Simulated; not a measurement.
**Magnetic state of KNiF3 from several starts**

Does KNiF3 prefer parallel or opposed moments?

Program: an electronic-structure code. Level of theory: LDA with U = 4.8 eV on Ni d; plane-wave spin-polarised DFT, collinear, default PAW files, self-consistent single point. Results are calculated unless marked as measured.

The database entry behind the starting cell differs from later determinations by our own check (about 0.35 % short), so it need not match the best structure at ambient conditions.

### Step 1. The structure

Symmetry: Pm-3m, No. 221, cubic system. Conventional cell: a = 4.000 Å, b = 4.000 Å, c = 4.000 Å, α = 90.00°, β = 90.00°, γ = 90.00°. K has 12 F at 2.83 Å nearest. Ni has 6 F at 2.00 Å nearest. Nearest to F lie 2 Ni at 2.00 Å and 4 K at 2.83 Å. Farther neighbours and most contacts between anions are not listed.

Coordinates:

```cif
data_structure
_symmetry_space_group_name_H-M 'Pm-3m'
_symmetry_Int_Tables_number 221
_cell_length_a 4.0000
_cell_length_b 4.0000
_cell_length_c 4.0000
_cell_angle_alpha 90.000
_cell_angle_beta 90.000
_cell_angle_gamma 90.000
_cell_volume 64.00
loop_
_atom_site_label
_atom_site_type_symbol
_atom_site_symmetry_multiplicity
_atom_site_Wyckoff_symbol
_atom_site_fract_x
_atom_site_fract_y
_atom_site_fract_z
_atom_site_occupancy
K1 K 1 a 0.00000 0.00000 0.00000 1
Ni1 Ni 1 b 0.50000 0.50000 0.50000 1
F1 F 3 c 0.50000 0.50000 0.00000 1
```

### Step 2. Order 1, typed as ferro +

The first start has every moment pointing the same way.

File input.yaml:

```yaml
crystal:
  lattice:
    - [4.0, 0.0, 0.0]
    - [0.0, 4.0, 0.0]
    - [0.0, 0.0, 4.0]
  atoms:
    - { symbol: K, position: [0.0, 0.0, 0.0] }
    - { symbol: Ni, position: [0.5, 0.5, 0.5], spin: 2.0 }
    - { symbol: F, position: [0.5, 0.5, 0.0] }
    - { symbol: F, position: [0.0, 0.5, 0.5] }
    - { symbol: F, position: [0.5, 0.0, 0.5] }
magnetization:
  spin_polarized: true
kpoints:
  mp_grid: { grid: [8, 8, 8] }
hamiltonian:
  xc: lda
  hubbard:
    sites: [{ species: Ni, l: d, u_eff: 4.8 }]
    projectors: ortho-atomic
scf:
  occupations: { method: fermi_dirac, width: 0.02 }
checkpoint:
  write: ground.run
  compress: false
  write_wavefunctions: false
  write_every: 100000
```

On the command line:

```
dft run input.yaml --threads 4 --pin off --max-ram 8192MiB --backend cpu --events-out ev --progress --plain --runs-dir out
```

Numbers of over 12 decimals in the logs are rounded to 6 here.

The log of the run:

```text
Engine: dft, aarch64-unknown-linux-gnu
Pseudopotentials: kind: paw
Pseudopotential: K, paw, valence charge 9, recommended cutoff 420 eV (normal), K.paw
Pseudopotential: Ni, paw, valence charge 18, recommended cutoff 420 eV (normal), Ni.paw
Pseudopotential: F, paw, valence charge 7, recommended cutoff 420 eV (normal), F.paw
Functional definition: SPW92
  exchange = slater_x
  correlation = pw_c
Crystal: 5 atoms, lattice volume = 64.000 Å³
Basis set: ecut = 420 eV, 1237 PW (Γ)
Bands: 30, of which v1, the nominal top of the filled ones, is band 24 counted from 1 (23 counted from 0)
Symmetry: 48 space group operations
Space group: Pm-3m (ITA 221), of the structure as read, at distance tolerance 4.0e-5 Å
Magnetic group: BNS 221.92 (UNI 1594), of the structure as read, at distance tolerance 4.0e-5 Å
k-points: 35 of 512
Non-local potential: K, projectors of the file, l = 0: 3, l = 1: 2, l = 2: 2
Non-local potential: Ni, projectors of the file, l = 0: 3, l = 1: 2, l = 2: 3, l = 3: 1
Non-local potential: F, projectors of the file, l = 0: 2, l = 1: 2, l = 2: 1
PAW form: soft (Blöchl's): semilocal exchange-correlation on the pseudo side does not see the compensation charge
PAW frozen core: K, regenerated for the run's functional, and the local potential with it (the file was generated under x = pbe(κ = 0.804, μ = 0.219515), c = pbe(β = 0.066725))
PAW frozen core: Ni, regenerated for the run's functional, and the local potential with it (the file was generated under x = pbe(κ = 0.804, μ = 0.219515), c = pbe(β = 0.066725))
PAW frozen core: F, regenerated for the run's functional, and the local potential with it (the file was generated under x = pbe(κ = 0.804, μ = 0.219515), c = pbe(β = 0.066725))
PAW one-centre angular grid: K, 110 points (default); XC on 64 Gauss nodes
PAW one-centre angular grid: Ni, 590 points (default); XC on 64 Gauss nodes
PAW one-centre angular grid: F, 110 points (default); XC on 64 Gauss nodes
Initial density: superposition of atomic densities (chi_scale 0.1, normalization cell, long waves kept (reshape's long-wave potential 0.00 eV rms))
Starting moments: Σ|m| = 2 μB on 1 of 5 sites
Initial wavefunctions: pseudopotential atomic-orbital guess
Functional: x = slater, c = lda
SCF iter   1: F=—  HF=-9671.111380 eV  |F-HF|=—  |Δ(HF+E_count)|=         —  Δρ=3.31e-1 (↑1.46e-1 ↓3.31e-1)  dr2=1.06e2  dr2_m=7.33e0  M=0.384 μB ∫|m|=0.399 μB  β_m=0.30  ethr=3.10e-3  ⟨swp⟩=6.8  Hψ=9281  notcnv=0
preconditioner: auto → Kerker (q_TF=auto, 2.601 Å⁻¹)  [metal: Δε(μ)=0.008 eV  Ē_g=15.145 eV  σ=0.020 eV  W_gap=0.10  n_scr=18 (ndim 8)  ℏωp=28.6 eV  f_vac=0.014  D(μ)=8.45/eV (n_scr^D=122)]
spin=Collinear: Kerker preconditioning applied to the charge; magnetization (m = ρ↑ − ρ↓) channel mixes plain (no charge-response kernel on spin).
SCF iter   2: F=—  HF=-9651.841874 eV  |F-HF|=—  |Δ(HF+E_count)|=    1.93e1  Δρ=5.99e-2 (↑4.14e-2 ↓5.99e-2)  dr2=3.89e0  dr2_m=4.53e-1  M=1.041 μB ∫|m|=1.050 μB  β_m=0.30  ethr=3.10e-3  ⟨swp⟩=3.8  Hψ=5847  notcnv=0  defer=71
SCF iter   3: F=—  HF=-9651.123078 eV  |F-HF|=—  |Δ(HF+E_count)|=   7.19e-1  Δρ=3.98e-2 (↑2.41e-2 ↓3.98e-2)  dr2=1.32e0  dr2_m=1.69e-1  M=1.465 μB ∫|m|=1.477 μB  β_m=1.00  ethr=3.10e-3  ⟨swp⟩=2.7  Hψ=4118  notcnv=0  defer=96
SCF iter   4: F=—  HF=-9651.238710 eV  |F-HF|=—  |Δ(HF+E_count)|=   1.16e-1  Δρ=3.72e-2 (↑3.08e-2 ↓3.72e-2)  dr2=2.88e-1  dr2_m=5.88e-1  M=1.995 μB ∫|m|=2.016 μB  β_m=1.00  ethr=2.75e-3  ⟨swp⟩=3.2  Hψ=4526  notcnv=0  defer=96
SCF iter   5: F=—  HF=-9651.685560 eV  |F-HF|=—  |Δ(HF+E_count)|=   4.47e-1  Δρ=1.35e-2 (↑6.46e-3 ↓1.35e-2)  dr2=2.07e-1  dr2_m=1.19e-2  M=2.000 μB ∫|m|=2.030 μB  β_m=1.00  ethr=6.01e-4  ⟨swp⟩=2.8  Hψ=4723  notcnv=0  defer=94
SCF iter   6: F=—  HF=-9652.018242 eV  |F-HF|=—  |Δ(HF+E_count)|=   3.33e-1  Δρ=7.40e-3 (↑5.07e-3 ↓7.40e-3)  dr2=1.20e-1  dr2_m=1.41e-3  M=2.000 μB ∫|m|=2.030 μB  β_m=0.30  ethr=4.32e-4  ⟨swp⟩=2.2  Hψ=2448  notcnv=0  defer=94
Mixer restart at iter 6: flushing history
spin-set hold released at iteration 6 (site moments contracting): the magnetisation degrees of freedom join the quasi-Newton model from the next iteration; the mixer history was flushed
SCF iter   7: F=—  HF=-9652.226250 eV  |F-HF|=—  |Δ(HF+E_count)|=   2.08e-1  Δρ=6.83e-3 (↑3.51e-3 ↓6.83e-3)  dr2=9.14e-2  dr2_m=3.09e-3  M=2.000 μB ∫|m|=2.031 μB  β_m=0.65  ethr=2.49e-4  ⟨swp⟩=1.6  Hψ=2450  notcnv=0  defer=99
SCF iter   8: F=—  HF=-9652.423283 eV  |F-HF|=—  |Δ(HF+E_count)|=   1.97e-1  Δρ=2.33e-3 (↑2.33e-3 ↓1.80e-3)  dr2=1.88e-2  dr2_m=5.41e-4  M=2.000 μB ∫|m|=2.031 μB  β_m=0.80  ethr=1.90e-4  ⟨swp⟩=2.7  Hψ=4470  notcnv=0  defer=99
SCF iter   9: F=—  HF=-9652.419395 eV  |F-HF|=—  |Δ(HF+E_count)|=   3.89e-3  Δρ=1.36e-3 (↑1.34e-3 ↓1.36e-3)  dr2=7.22e-3  dr2_m=1.15e-6  M=2.000 μB ∫|m|=2.030 μB  β_m=0.90  ethr=3.92e-5  ⟨swp⟩=3.0  Hψ=3702  notcnv=0  defer=102
[...]
SCF iter  13: F=—  HF=-9652.415803 eV  |F-HF|=—  |Δ(HF+E_count)|=   3.87e-5  Δρ=7.83e-5 (↑5.06e-5 ↓7.83e-5)  dr2=8.70e-6  dr2_m=1.79e-7  M=2.000 μB ∫|m|=2.029 μB  β_m=0.89  ethr=1.62e-7  ⟨swp⟩=2.0  Hψ=3737  notcnv=0  defer=102
SCF iter  14: F=—  HF=-9652.415801 eV  |F-HF|=—  |Δ(HF+E_count)|=   2.14e-6  Δρ=2.95e-5 (↑1.92e-5 ↓2.95e-5)  dr2=1.15e-6  dr2_m=2.53e-8  M=2.000 μB ∫|m|=2.029 μB  β_m=0.95  ethr=1.81e-8  ⟨swp⟩=2.0  Hψ=2838  notcnv=0  defer=102
iter 15 met the thresholds in force, and the SCF goes on: an eigenvalue changes by 0.31 meV, over its tolerance of 0.07 meV (output.eigenvalues, Limitations)
SCF iter  15: F=-9652.415801 eV  HF=-9652.415801 eV  |F-HF|=6.58e-9  |Δ(HF+E_count)|=   1.62e-7  Δρ=2.93e-6 (↑2.40e-6 ↓2.93e-6)  dr2=1.91e-8  dr2_m=1.14e-10  M=2.000 μB ∫|m|=2.029 μB  β_m=0.97  ethr=2.08e-10  ⟨swp⟩=1.9  Hψ=6058  notcnv=0
iter 16 met the thresholds in force, and the SCF goes on: an eigenvalue changes by 0.07 meV, over its tolerance of 0.05 meV (output.eigenvalues, Limitations)
SCF iter  16: F=-9652.415801 eV  HF=-9652.415801 eV  |F-HF|=9.82e-11  |Δ(HF+E_count)|=   3.20e-9  Δρ=5.04e-7 (↑4.19e-7 ↓5.04e-7)  dr2=7.30e-10  dr2_m=1.00e-11  M=2.000 μB ∫|m|=2.029 μB  β_m=1.00  ethr=3.99e-11  ⟨swp⟩=1.0  Hψ=5982  notcnv=0
Mixer restart at iter 16: flushing history
SCF iter  17: F=-9652.415801 eV  HF=-9652.415801 eV  |F-HF|=6.08e-10  |Δ(HF+E_count)|=  3.89e-10  Δρ=7.08e-7 (↑4.57e-7 ↓7.08e-7)  dr2=6.14e-10  dr2_m=1.11e-11  M=2.000 μB ∫|m|=2.029 μB  ethr=1.52e-12  ⟨swp⟩=1.0  Hψ=5607  notcnv=0
SCF 1 converged in 17 iterations: F = -9652.415801 eV  dr2 = 6.14e-10
  greatest PAW one-centre occupation: 1.003 electrons in one spin orbital (limit 2), on the Ni atom at site 1 (counted from 0), in its partial waves of l = 1
Symmetry: 8 space group operations
k-points: 90 of 512
Initial density: read from a saved state, or passed on in memory by an earlier SCF of this step, an earlier step, the calling program or the single point that the run made first
Starting moments: Σ|m| = 2 μB on 1 of 5 sites; this step starts from the density that it was given
Initial wavefunctions: those read from a saved state, or passed on in memory by an earlier step or the calling program
iter 1 solved again at ethr=1.28e-12 eV; its pass at ethr=2.08e-6 eV (dr2=6.14e-10 eV) is discarded
SCF iter   1: F=—  HF=-9652.415801 eV  |F-HF|=—  |Δ(HF+E_count)|=         —  Δρ=7.08e-7 (↑4.57e-7 ↓7.08e-7)  dr2=6.14e-10  dr2_m=1.10e-11  M=2.000 μB ∫|m|=2.029 μB  ethr=1.28e-12  ⟨swp⟩=1.0  Hψ=27639  notcnv=0
preconditioner: auto → Resta (q_TF=auto, 2.601 Å⁻¹)  ε∞=4.1  [insulator: Δε(μ)=2.661 eV  Ē_g=16.643 eV  σ=0.020 eV  W_gap=1.00  n_scr=18 (ndim 8)  ℏωp=29.4 eV  f_vac=0.045  D(μ)=0.00/eV (n_scr^D=0)  ε∞_Penn≈4.1]
spin=Collinear: Resta preconditioning applied to the charge; magnetization (m = ρ↑ − ρ↓) channel mixes plain (no charge-response kernel on spin).
an SCF along what the orbitals of the run's state read of its open shells (or to have them read: on a GPU, or by another smearing), with 40 of the crystal's symmetry operations given up (90 k-points in place of 35), reached no lower state that the run goes on to. This is no proof of a minimum
SCF converged after 17 iterations
an eigenvalue changed by more than its tolerance at an iteration that met the thresholds in force, so the SCF went on 2 times, its first undamped step at iteration 16: the last check found none over its tolerance
Magnetization: 2.0000 μB (25.0000 up, 23.0000 down)
Absolute magnetization: 2.0283 μB (∫|ρ↑−ρ↓|, with the PAW one-centre terms)
Spin contamination: 0.0016 ħ² per cell (⟨S²⟩ above its minimum at these occupations)
Per-site moments (μB) at R_I (Å): [(-0.000713229, 1.166726), (1.730321, 0.825000), (0.062999, 0.825000), (0.062999, 0.825000), (0.062999, 0.825000)]
Free energy (F): -9652.415801 eV
Harris-Foulkes:  -9652.415801 eV  (|F-HF|=6.08e-10)
Internal energy: -9652.415801 eV  (E = F + TS)
E sigma→0 (E₀):  -9652.415801 eV
Fermi energy:    6.391039 eV
--- Per-component energies (eV) ---
  E_band       = -659.708986
  E_kinetic    = 1142.819847
  E_local      = -7147.639212  (includes V_loc(G=0)·N_el)
  E_nonlocal   = 887.755051
  E_hartree    = 2902.269387
  E_xc         = -448.355558
  E_vxc        = -571.753615  (∫ρ·V_xc dr)
  E_hubbard    = 0.561743  (on-site DFT+U / exact-exchange correction)
  E_vhub       = -18.652456  (the Hubbard potential's part of the band-sum identity)
  E_paw        = -2868.975906  (= ΣΔE_a)
  E_vpaw       = -756.782280  (= ΣTr[D̂ρ^β])
  E_aug_tail   = 0.006548  (compensation charges beyond the density's cutoff)
  E_ewald      = -4121.889077
  E_core_change = 1.031376  (= ΣΔE_core)
  E_smearing   = -0.000000  (= −TS)
  E_closure    = -0.000000  (closes the sum)
  Σ components = -9652.415801   (vs F -9652.415801, Δ=0.00e0)
Occupation matrices written to <dir>
```

It took 8.2 s on 4 threads of Arm Neoverse V2, shared host; peak memory 0.83 GiB.

Site moment by atom:

```csv
atom,site moment (μB)
K1,0.00
Ni2,1.73
F3,0.06
F4,0.06
F5,0.06
```

The run ends ferromagnetic, with moments up to 1.73 μB.

### Step 3. Run 2 (antiferro q=(1/2,1/2,1/2) +−)

Wavevectors q are in fractions of the reciprocal vectors of the first cell as typed.

Now an order with opposed moments, at the same cutoff and smearing.

The shells start from the occupation matrices of the lowest run so far, in the hope that the orders share one orbital state.

This order needs a doubled cell of 10 atoms.

File input.yaml:

```yaml
crystal:
  lattice:
    - [8.0, 0.0, 0.0]
    - [4.0, 4.0, 0.0]
    - [4.0, 0.0, 4.0]
  atoms:
    - { symbol: K, position: [0.0, 0.0, 0.0] }
    - { symbol: K, position: [0.5, 0.0, 0.0] }
    - { symbol: Ni, position: [0.75, 0.5, 0.5], spin: 2.0 }
    - { symbol: Ni, position: [0.25, 0.5, 0.5], spin: -2.0 }
    - { symbol: F, position: [0.0, 0.5, 0.0] }
    - { symbol: F, position: [0.5, 0.5, 0.0] }
    - { symbol: F, position: [0.5, 0.5, 0.5] }
    - { symbol: F, position: [0.0, 0.5, 0.5] }
    - { symbol: F, position: [0.0, 0.0, 0.5] }
    - { symbol: F, position: [0.5, 0.0, 0.5] }
magnetization:
  spin_polarized: true
kpoints:
  mp_grid: { grid: [4, 8, 8] }
hamiltonian:
  xc: lda
  hubbard:
    occupation_matrices:
      a1_more:
        matrix:
          - [0.9975, 0.0, 0.0, 0.0, 0.0]
          - [0.0, 0.998, 0.0, 0.0, 0.0]
          - [0.0, 0.0, 0.998, 0.0, 0.0]
          - [0.0, 0.0, 0.0, 0.9975, 0.0]
          - [0.0, 0.0, 0.0, 0.0, 0.998]
      a1_less:
        matrix:
          - [0.1265, 0.0, 0.0, 0.0, 0.0]
          - [0.0, 0.998, 0.0, 0.0, 0.0]
          - [0.0, 0.0, 0.998, 0.0, 0.0]
          - [0.0, 0.0, 0.0, 0.1265, 0.0]
          - [0.0, 0.0, 0.0, 0.0, 0.998]
    sites:
      - { site: 2, l: d, u_eff: 4.8, starting_ns: [{ spin: up, occupation_matrix: a1_more }, { spin: down, occupation_matrix: a1_less }] }
      - { site: 3, l: d, u_eff: 4.8, starting_ns: [{ spin: up, occupation_matrix: a1_less }, { spin: down, occupation_matrix: a1_more }] }
    projectors: ortho-atomic
scf:
  occupations: { method: fermi_dirac, width: 0.02 }
  lower_state_search: "off"
checkpoint:
  write: ground.run
  compress: false
  write_wavefunctions: false
  write_every: 100000
```

The log of the run:

```text
[...]
Crystal: 10 atoms, lattice volume = 128.000 Å³
Basis set: ecut = 420 eV, 2445 PW (Γ)
Bands: 60, of which v1, the nominal top of the filled ones, is band 48 counted from 1 (47 counted from 0)
Symmetry: 48 space group operations
[...]
k-points: 19 of 256
[...]
Starting moments: Σ|m| = 4 μB on 2 of 10 sites
Starting magnetic order: antiferromagnet; a translation exchanges its spin sublattices: spin-degenerate at every k-point
[...]
SCF iter   1: F=—  HF=-19338.895126 eV  |F-HF|=—  |Δ(HF+E_count)|=         —  Δρ=2.52e-1 (↑2.52e-1 ↓2.52e-1)  dr2=2.07e2  dr2_m=1.41e1  M=0.000 μB ∫|m|=0.276 μB  β_m=0.30  ethr=3.10e-3  ⟨swp⟩=7.4  Hψ=4607  notcnv=0  defer=7
[...]
SCF iter  13: F=-19305.047176 eV  HF=-19305.047176 eV  |F-HF|=4.27e-8  |Δ(HF+E_count)|=   7.34e-8  Δρ=4.09e-6 (↑4.09e-6 ↓4.09e-6)  dr2=4.38e-8  dr2_m=1.49e-9  M=0.000 μB ∫|m|=3.713 μB  ethr=1.04e-10  ⟨swp⟩=3.0  Hψ=2573  notcnv=0
SCF 1 converged in 13 iterations: F = -19305.047176 eV  dr2 = 4.38e-8
[...]
SCF converged after 13 iterations
Magnetization: 0.0000 μB (48.0000 up, 48.0000 down)
Absolute magnetization: 3.7117 μB (∫|ρ↑−ρ↓|, with the PAW one-centre terms)
[...]
Per-site moments (μB) at R_I (Å): [(-2.3394446885409867e-16, 1.166726), (2.0125572835779265e-16, 1.166726), (1.673446, 0.825000), (-1.673446, 0.825000), (-6.840261605828311e-17, 0.825000), (7.679661050637037e-17, 0.825000), (2.1508106310664013e-17, 0.825000), (7.128146970464312e-17, 0.825000), (-9.46879258989706e-18, 0.825000), (1.3835290876842722e-17, 0.825000)]
Free energy (F): -19305.047176 eV
[...]
Internal energy: -19305.047176 eV  (E = F + TS)
E sigma→0 (E₀):  -19305.047176 eV
Fermi energy:    6.101530 eV
[...]
--- Specified on-site occupations, and those of the state reported ---
  electrons in the specified blocks: 16.4720 specified, 16.5476 found
  site 2 (l=d) ↓: largest change of an orbital's occupation 0.0214; electrons 3.2470 specified, 3.2895 found; spectral distance 0.0302
  site 3 (l=d) ↑: largest change of an orbital's occupation 0.0214; electrons 3.2470 specified, 3.2895 found; spectral distance 0.0302
[...]
Occupation matrices written to <dir>
```

Wall time 3.4 s (4 threads); peak memory 0.64 GiB.

Site moment by atom:

```csv
atom,site moment (μB)
K1,0.00
K2,0.00
Ni3,1.67
Ni4,-1.67
F5,0.00
F6,0.00
F7,0.00
F8,0.00
F9,0.00
F10,0.00
```

The run ends antiferromagnetic, with moments up to 1.67 μB, 21.6 meV an atom below the first run in free energy.

### Step 4. Run 3 (antiferro q=(0,1/2,1/2) +−)

A self-consistent run from these starting moments shows which magnetic state they lead to.

To compare like with like, the orbital state of the lowest run so far is carried over.

The cell is doubled to 10 atoms to hold this order.

This run holds the same structure in another cell (a 8.000 → 4.000 Å, b 5.657 → 8.000 Å, α 60.0 → 45.0°, β 45.0 → 90.0°, γ 45.0 → 90.0°).

File input.yaml:

```yaml
crystal:
  lattice:
    - [4.0, 0.0, 0.0]
    - [0.0, 8.0, 0.0]
    - [0.0, 4.0, 4.0]
  atoms:
    - { symbol: K, position: [0.0, 0.0, 0.0] }
    - { symbol: K, position: [0.0, 0.5, 0.0] }
    - { symbol: Ni, position: [0.5, 0.0, 0.5], spin: 2.0 }
    - { symbol: Ni, position: [0.5, 0.5, 0.5], spin: -2.0 }
    - { symbol: F, position: [0.5, 0.25, 0.0] }
    - { symbol: F, position: [0.5, 0.75, 0.0] }
    - { symbol: F, position: [0.0, 0.0, 0.5] }
    - { symbol: F, position: [0.0, 0.5, 0.5] }
    - { symbol: F, position: [0.5, 0.75, 0.5] }
    - { symbol: F, position: [0.5, 0.25, 0.5] }
magnetization:
  spin_polarized: true
kpoints:
  mp_grid: { grid: [8, 4, 8] }
hamiltonian:
  xc: lda
  hubbard:
    occupation_matrices:
      a1_more:
        matrix:
          - [0.9934, 0.0, 0.0, 0.0, 0.0]
          - [0.0, 0.998, 0.0, 0.0, 0.0]
          - [0.0, 0.0, 0.998, 0.0, 0.0]
          - [0.0, 0.0, 0.0, 0.9934, 0.0]
          - [0.0, 0.0, 0.0, 0.0, 0.998]
      a1_less:
        matrix:
          - [0.1479, 0.0, 0.0, 0.0, 0.0]
          - [0.0, 0.9979, 0.0, 0.0, 0.0]
          - [0.0, 0.0, 0.9979, 0.0, 0.0]
          - [0.0, 0.0, 0.0, 0.1479, 0.0]
          - [0.0, 0.0, 0.0, 0.0, 0.9979]
    sites:
      - { site: 2, l: d, u_eff: 4.8, starting_ns: [{ spin: up, occupation_matrix: a1_more }, { spin: down, occupation_matrix: a1_less }] }
      - { site: 3, l: d, u_eff: 4.8, starting_ns: [{ spin: up, occupation_matrix: a1_less }, { spin: down, occupation_matrix: a1_more }] }
    projectors: ortho-atomic
scf:
  occupations: { method: fermi_dirac, width: 0.02 }
  lower_state_search: "off"
checkpoint:
  write: ground.run
  compress: false
  write_wavefunctions: false
  write_every: 100000
```

The log of the run:

```text
[...]
Crystal: 10 atoms, lattice volume = 128.000 Å³
Basis set: ecut = 420 eV, 2497 PW (Γ)
Bands: 60, of which v1, the nominal top of the filled ones, is band 48 counted from 1 (47 counted from 0)
Symmetry: 16 space group operations
[...]
k-points: 45 of 256
[...]
Starting moments: Σ|m| = 4 μB on 2 of 10 sites
[...]
Free energy (F): -19304.980967 eV
[...]
Internal energy: -19304.980967 eV  (E = F + TS)
E sigma→0 (E₀):  -19304.980967 eV
Fermi energy:    6.221929 eV
[...]
--- Specified on-site occupations, and those of the state reported ---
  electrons in the specified blocks: 16.5406 specified, 16.5269 found
[...]
Occupation matrices written to <dir>
[key lines of the parts left out:]
SCF converged after 15 iterations
Magnetization: 0.0000 μB (48.0000 up, 48.0000 down)
```

It took 11 s on 4 threads; peak memory 0.85 GiB; 41 s of CPU time.

Site moment by atom:

```csv
atom,site moment (μB)
K1,0.00
K2,0.00
Ni3,1.69
Ni4,-1.69
F5,0.00
F6,0.00
F7,0.06
F8,-0.06
F9,0.00
F10,0.00
```

The run ends antiferromagnetic, with moments up to 1.69 μB, 14.9 meV an atom below the first run in free energy.

[end of part 1 of 2]

[Logs and program files are shortened in this print: banners, set-up blocks, solver, clock and traceback lines can be left out without a mark of their own.]

[Logs are printed without paths, hosts, clocks, repeated set-up lines and the standing remarks that a program may print on its own settings, such as how far it seeks lower states.]

[Hosts, paths, dates, database ids (printed as entryN), source tags and the programs' standing remarks are cut or masked in the printed files.]

[Where a cell is said to come from a database of computed structures, the database is the Materials Project.]
